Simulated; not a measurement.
# One crystal, many levels of theory: MgO (Periclase), part 2 of 2

Aim: the gap of MgO (Periclase) at several levels of theory on one structure, with the time that each takes.

Density functionals, hybrids and G0W0, plane waves, PAW. Known limits of the many-body steps: finite bands, screening cutoff and k mesh; no spin-orbit coupling in G0W0.

So far. Step 7 (DDH-PBE0 on the 6×6×6 mesh): Over mesh and listed points the gap is 7.816 eV, direct, at k = Γ. DDH-PBE0 against PBE0: 7.816 − 7.187 = +0.629 eV, with the same mesh, files and cutoff, and both edges at the same k points. Step 8 (G0W0@PBE, 6×6×6 mesh, 120 empty bands, screening to 200 …): Over 8 of 16 irreducible mesh points the G0W0 gap is 7.215 eV, direct, at k = Γ. The PBE gap of this run on the mesh is 4.709 eV.

The database entry behind the starting cell differs from later determinations by our own check (about 0.1 % long), so it need not match the best structure at ambient conditions.

In doubt: masses and optical values from hybrid runs of this build are listed as unsure (step 9), which bears on the screening that GW takes from such a start.

### 9. G0W0@HSE06, 6×6×6 mesh, 55 empty bands, screening to 120 eV

This step: G0W0 on HSE06, plane waves, PAW.

Contents of input.yaml:

```yaml
crystal:
  lattice:
    - [0.0, 2.1085, 2.1085]
    - [2.1085, 0.0, 2.1085]
    - [2.1085, 2.1085, 0.0]
  atoms:
    - { symbol: Mg, position: [0.0, 0.0, 0.0] }
    - { symbol: O, position: [0.5, 0.5, 0.5] }
kpoints:
  mp_grid: { grid: [6, 6, 6] }
hamiltonian:
  xc: hse06
scf:
  occupations: { method: fixed }
gw:
  n_empty_bands: 55
  ecut_chi: 120
  qp_bands: [v2, c2]
  qp_kpoints: band_edges
  screening: { model: contour_deformation }
```

Command:

```bash
$ dft run input.yaml --threads 3 --pin off --max-ram 92160MiB --backend cuda --events-out ev --progress --plain --runs-dir out --devices 1 --max-vram 13GiB  # rebuilt from the run's record
```

Numbers of over 12 decimals in the logs are rounded to 6 here.

What it wrote:

```text
GPUs: using 1 of 1 available (devices: 1).
[...]
GPU FFT provider: cuFFT
GPU libraries: cuBLAS 13.8.2, cuFFT 12.4.0, cuSOLVER 12.3.4
Crystal: 2 atoms, lattice volume = 18.748 Å³
Basis set: ecut = 420 eV, 339 PW (Γ)
Bands: 12, of which v1, the nominal top of the filled ones, is band 8 counted from 1 (7 counted from 0)
Symmetry: 48 space group operations
[...]
k-points: 16 of 216
[...]
1     9     14.7473   -10.2895    -3.5101   -14.8628  0.8624    15.8155    15.8105  root
     1    10     22.2350    -4.3892    -4.3626    -9.5566  0.8585    23.0442    23.0397  root
[...]
12     7      5.3870   -25.4760     3.9843   -20.8456  0.8167     4.7379     4.7409  root
    12     8      5.3870   -25.4760     3.9843   -20.8456  0.8167     4.7379     4.7409  root
    12     9     17.7052    -3.7715    -3.8960    -8.3507  0.8779    18.3905    18.3883  root
    12    10     18.7323    -7.0193    -4.1083   -12.1150  0.8746    19.7244    19.7196  root
[key lines of the parts left out:]
Free energy (F): -2494.347641 eV
Fermi energy:    6.840203 eV
```

Wall time 14 s (1 × NVIDIA H100 80GB HBM3 (shared by 6 runs) with 3 threads of AMD EPYC 7R13 (Zen 3), shared host); peak memory 1.1 GiB.

Numbers from this step:

```
bands summed                                    : 63
RPA ε∞ on this mesh (eigenvalues)               : 2.646, 2.646, 2.646
plane waves in the screening matrix             : 59
G0W0 gap over the corrected points              : 7.866 eV
k of the valence top                            : 0, 0, 0
k of the conduction bottom                      : 0, 0, 0
starting gap on the mesh                        : 6.446 eV
Z at the valence top                            : 0.8205
Z at the conduction bottom                      : 0.8695
least direct G0W0 gap over the corrected points : 7.866 eV
```

Over 8 of 16 irreducible mesh points the G0W0 gap is 7.866 eV, direct, at k = Γ. The HSE06 gap of this run on the mesh is 6.446 eV. The two states that bound the G0W0 gap lie that far apart at the start, so the correction of the gap is 7.866 − 6.446 = +1.420 eV. G0W0@HSE06 against G0W0@PBE with 63 bands (a further run, in the table below): 7.866 − 7.016 = +0.850 eV, with the same mesh, files and cutoffs, and both edges at the same k points.

### 10. G0W0@LDA, 6×6×6 mesh, 55 empty bands, screening to 120 eV

This step: G0W0 on LDA, plane waves, PAW.

input.yaml: that of step 9 with these lines changed.

```diff
@@ -11,3 +11,3 @@
 hamiltonian:
-  xc: hse06
+  xc: lda
 scf:
```

What it wrote:

```text
GPUs: using 1 of 1 available (devices: 1).
[...]
GPU FFT provider: cuFFT
GPU libraries: cuBLAS 13.8.2, cuFFT 12.4.0, cuSOLVER 12.3.4
Crystal: 2 atoms, lattice volume = 18.748 Å³
Basis set: ecut = 420 eV, 339 PW (Γ)
Bands: 12, of which v1, the nominal top of the filled ones, is band 8 counted from 1 (7 counted from 0)
Symmetry: 48 space group operations
[...]
k-points: 16 of 216
[...]
1    10     20.9451    -4.6233    -4.9127   -11.0710  0.8289    22.5051    22.4800  root
[...]
12     7      6.3611   -25.3967     4.4863   -19.6411  0.7840     5.0745     5.0919  root
    12     8      6.3611   -25.3967     4.4863   -19.6411  0.7840     5.0745     5.0919  root
    12     9     16.6360    -3.9208    -4.2968    -9.5338  0.8551    17.9647    17.9522  root
    12    10     17.3865    -7.4123    -4.5619   -13.7051  0.8508    19.1404    19.1174  root
[key lines of the parts left out:]
SCF converged after 6 iterations
Free energy (F): -2460.049065 eV
Fermi energy:    7.718100 eV
```

Run time: 9.5 s. Hardware: 1 × NVIDIA H100 80GB HBM3 (shared by 6 runs) with 3 threads; peak memory 0.96 GiB.

This step gave:

```
bands summed                                    : 63
RPA ε∞ on this mesh (eigenvalues)               : 3.144, 3.144, 3.144
plane waves in the screening matrix             : 59
G0W0 gap over the corrected points              : 7.039 eV
k of the valence top                            : 0, 0, 0
k of the conduction bottom                      : 0, 0, 0
starting gap on the mesh                        : 4.622 eV
Z at the valence top                            : 0.7886
Z at the conduction bottom                      : 0.8442
least direct G0W0 gap over the corrected points : 7.039 eV
```

Over 8 of 16 irreducible mesh points the G0W0 gap is 7.039 eV, direct, at k = Γ. The LDA gap of this run on the mesh is 4.622 eV. The two states that bound the G0W0 gap lie that far apart at the start, so the correction of the gap is 7.039 − 4.622 = +2.417 eV. G0W0@LDA against G0W0@HSE06 with 63 bands: 7.039 − 7.866 = −0.827 eV, with the same mesh, files and cutoffs, and both edges at the same k points.

### 11. Gap and time by level

Each gap is the least one over the points named; times are wall times on shared hosts, not benchmarks. A G0W0 time includes the run's own self-consistent start. Runs with listed points see these and the mesh alone, so an edge that moves elsewhere is missed. Rows marked * are further runs, not shown as steps, whose inputs differ from the G0W0 step on the same start in the columns given; solver thresholds can differ too.

```csv
level,mesh,"files, cutoff","bands summed, screening",points,gap (eV),valence top,conduction bottom,least direct gap (eV),time
LDA,10×10×10,"soft_2 PAW, 420 eV",-,mesh and listed points,4.623,Γ,Γ,4.623,2.2 s
PBE,10×10×10,"soft_2 PAW, 420 eV",-,mesh and path,4.709,Γ,Γ,4.709,4.2 s
r2SCAN,10×10×10,"soft_2 PAW, 500 eV",-,mesh and listed points,5.593,Γ,Γ,5.593,2.2 s
HSE06,6×6×6,"soft_2 PAW, 420 eV",-,mesh and listed points,6.446,Γ,Γ,6.446,8.1 s
PBE0,6×6×6,"soft_2 PAW, 420 eV",-,mesh and listed points,7.187,Γ,Γ,7.187,7.7 s
DDH-PBE0,6×6×6,"soft_2 PAW, 420 eV",-,mesh and listed points,7.816,Γ,Γ,7.816,16 s
G0W0@PBE*,6×6×6,"soft_2 PAW, 420 eV","27, 60 eV",8 of 16 irreducible mesh points,6.801,Γ,Γ,6.801,9.2 s
G0W0@PBE*,6×6×6,"soft_2 PAW, 420 eV","63, 120 eV",8 of 16 irreducible mesh points,7.016,Γ,Γ,7.016,8.6 s
G0W0@PBE,6×6×6,"soft_2 PAW, 420 eV","128, 200 eV",8 of 16 irreducible mesh points,7.215,Γ,Γ,7.215,9.9 s
G0W0@PBE*,4×4×4,"soft_2 PAW, 420 eV","63, 120 eV",5 of 8 irreducible mesh points,7.001,Γ,Γ,7.001,3.3 s
G0W0@HSE06,6×6×6,"soft_2 PAW, 420 eV","63, 120 eV",8 of 16 irreducible mesh points,7.866,Γ,Γ,7.866,14 s
G0W0@LDA,6×6×6,"soft_2 PAW, 420 eV","63, 120 eV",8 of 16 irreducible mesh points,7.039,Γ,Γ,7.039,9.5 s
```

### 12. Results

```json
{
 "LDA, over mesh and listed points": "4.623 eV",
 "PBE, over mesh and path": "4.709 eV",
 "r2SCAN, over mesh and listed points": "5.593 eV",
 "HSE06, over mesh and listed points": "6.446 eV",
 "PBE0, over mesh and listed points": "7.187 eV",
 "DDH-PBE0, over mesh and listed points": "7.816 eV",
 "G0W0@PBE (128 bands, 6×6×6), over 8 of 16 irreducible mesh points": "7.215 eV",
 "G0W0@HSE06, over 8 of 16 irreducible mesh points": "7.866 eV",
 "G0W0@LDA, over 8 of 16 irreducible mesh points": "7.039 eV",
 "known limits": "finite bands, screening cutoff and k mesh; no spin-orbit coupling in G0W0"
}
```

**Reading.** The rows run from 4.623 eV (LDA) to 7.866 eV (G0W0@HSE06). They differ in mesh, plane-wave cutoff, bands and screening cutoff of G0W0 and the points over which the gap was sought as well as in level, so only pairs that share these are like for like. PBE against LDA: 4.709 − 4.623 = +0.086 eV, with the same mesh, files and cutoff, and both edges at the same k points. PBE0 against HSE06: 7.187 − 6.446 = +0.741 eV, with the same mesh, files and cutoff, and both edges at the same k points. DDH-PBE0 against PBE0: 7.816 − 7.187 = +0.629 eV, with the same mesh, files and cutoff, and both edges at the same k points. G0W0@HSE06 against G0W0@PBE with 63 bands: 7.866 − 7.016 = +0.850 eV, with the same mesh, files and cutoffs, and both edges at the same k points. G0W0@LDA against G0W0@HSE06 with 63 bands: 7.039 − 7.866 = −0.827 eV, with the same mesh, files and cutoffs, and both edges at the same k points. The dielectric-dependent hybrid took 0.312 of exact exchange, against 0.25 in PBE0. G0W0@PBE (128 bands, 6×6×6) moves the gap of its own start on the mesh by 7.215 − 4.709 = +2.506 eV, between the same two levels. Both edges that PBE shows over mesh and path lie at k points where levels were corrected. Levels at other points were not corrected, so a lower G0W0 gap elsewhere in the zone is not ruled out. G0W0@HSE06 moves the gap of its own start on the mesh by 7.866 − 6.446 = +1.420 eV, between the same two levels. Both edges that HSE06 shows over mesh and listed points lie at k points where levels were corrected. Levels at other points were not corrected, so a lower G0W0 gap elsewhere in the zone is not ruled out. G0W0@LDA moves the gap of its own start on the mesh by 7.039 − 4.622 = +2.417 eV, between the same two levels. Both edges that LDA shows over mesh and listed points lie at k points where levels were corrected. Levels at other points were not corrected, so a lower G0W0 gap elsewhere in the zone is not ruled out. For G0W0@PBE: from 27 bands and 60 eV to 128 bands and 200 eV the gap moves by 7.215 − 6.801 = +0.414 eV (rung by rung 6.801, 7.016, 7.215 eV); bands and screening cutoff rise together, so their parts are not told apart. A line in one over the bands through the two highest rungs gives 7.215 + (7.215 − 7.016) × 63 / (128 − 63) = 7.408 eV, and through the pair below 7.016 + (7.016 − 6.801) × 27 / (63 − 27) = 7.177 eV. The two differ by 0.231 eV, not under the 0.030 eV asked, so the law does not hold well over these rungs and the limit is not known. The other G0W0 rows are shown at one basis each (63 bands), so their distance from the limit is not known here. With the 4×4×4 mesh in place of the 6×6×6 mesh and all else as in the G0W0@PBE row with 63 bands, the gap differs by 7.001 − 7.016 = −0.015 eV, and that of the start by 4.701 − 4.709 = −0.008 eV. The G0W0 runs are scalar-relativistic. G0W0@PBE runs of this series with other atomic data on the same mesh, not shown as steps, give 7.023 eV (hard PAW, 930 eV, 63 bands, screening to 120 eV; the table's row with the same empty bands and screening cutoff has 7.016 eV); where bands and cutoffs differ too, the part of the files is not isolated.

[Paths, hosts, dates, memory and timing lines, banners, echoed tables and standing remarks are left out of the program output.]

[Logs are printed without paths, hosts, clocks, repeated set-up lines and the standing remarks that a program may print on its own settings, such as how far it seeks lower states.]

[Runs of the session that timed out or met a known fault of the program may be left out.]

[Cells called generated may have been cut or substituted from an entry of the Crystallography Open Database or the Materials Project.]

[Hosts, paths, dates, database ids (printed as entryN), source tags and the programs' standing remarks are cut or masked in the printed files.]

[Where an RPA ε∞ is given, it is that of the G0W0 mesh and is not shown converged in it. Names of k-points follow the symmetry that the program found, which can be lower than the space group named. Band edges on a path are those of the sampled points; other points can move an edge, and change direct to indirect where valleys lie close.]

[Hybrid gaps are those of their k-mesh and are not shown converged in it.]
